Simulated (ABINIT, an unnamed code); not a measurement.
Sr2H6Ru (Fm-3m), treated twice.

The structure is cubic, space group Fm-3m (No. 225). Conventional cell: a = 7.600 Å, b = 7.600 Å, c = 7.600 Å, α = 90.00°, β = 90.00°, γ = 90.00°. Nearest to Sr lie 12 H at 2.69 Å. H has 1 Ru at 1.69 Å and 4 H at 2.40 Å and 4 Sr at 2.69 Å nearest. Nearest to Ru lie 6 H at 1.69 Å. Farther neighbours are not listed.

```xyz
9
Lattice="0.0000 3.8000 3.8000 3.8000 0.0000 3.8000 3.8000 3.8000 0.0000" Properties=species:S:1:pos:R:3 pbc="T T T"
Sr    1.9000    1.9000    1.9000
Sr    5.7000    5.7000    5.7000
H     1.6948    3.8000    3.8000
H     3.8000    1.6948    3.8000
H     5.9052    3.8000    3.8000
H     3.8000    5.9052    3.8000
H     3.8000    3.8000    1.6948
H     3.8000    3.8000    5.9052
Ru    0.0000    0.0000    0.0000
```

The cell and positions come from the Crystallography Open Database and are kept as given unless a step says otherwise.

The first (ABINIT, G0W0 on LDA, norm-conserving files, 2×2×2 mesh, 93 bands, screening to 114.3 eV, Godby-Needs plasmon pole) moved the gap on the mesh from 2.09 eV to 3.26 eV.

**Question.** What gap does the second give (unnamed code, G0W0 on LDA, PAW, 2×2×2 mesh, 93 bands, screening to 114.29 eV, contour deformation)?

3.25 eV, that is −0.01 eV from the first. These two treatments agree here; that need not hold for other pole counts or grids.

In the G0W0 run levels were corrected at 2 k points alone, so a gap called «on the mesh» is the least over those, and an edge elsewhere would be missed.

The 2×2×2 mesh is coarse for this cell (its supercell is 11 Å along the shortest edge). The RPA ε∞ on it, from the LDA start, is 4.60; such meshes misread the long-range screening, most where the gap is narrow.

Wall times in the study that this comes from, which may hold more runs than are used here (LDA, Sr2H6Ru, 9 atoms), on shared hosts:

| program | run | k-mesh | cutoff | bands | empty bands | screening cutoff | frequencies | hardware | wall time |
| --- | --- | --- | --- | --- | --- | --- | --- | --- | --- |
| unnamed code | G0W0 | 2×2×2 | 420 eV | – | 72 | 114.3 eV | contour deformation | 4 threads of AMD EPYC 7571 | 5.4 s |

Each time is that of one step. Some steps read the files of earlier runs, which need not all be listed here.

[Paths, hosts, dates, memory and timing lines, banners, echoed tables and standing remarks are left out of the program output.]

[Logs are printed without paths, hosts, clocks, repeated set-up lines and the standing remarks that a program may print on its own settings, such as how far it seeks lower states.]

[Runs of the session that timed out or met a known fault of the program may be left out.]

[Hosts, paths, dates, database ids (printed as entryN), source tags and the programs' standing remarks are cut or masked in the printed files.]

[G0W0 gaps are taken among the corrected bands and points alone; a level outside them can change the order at an edge.]

[Where the unnamed code stands beside ABINIT at settings called matched, ABINIT's density can come from a denser mesh and the files from another edition; pairs whose starting gaps differed by over 0.03 eV were left out, so agreement reads better than it is.]
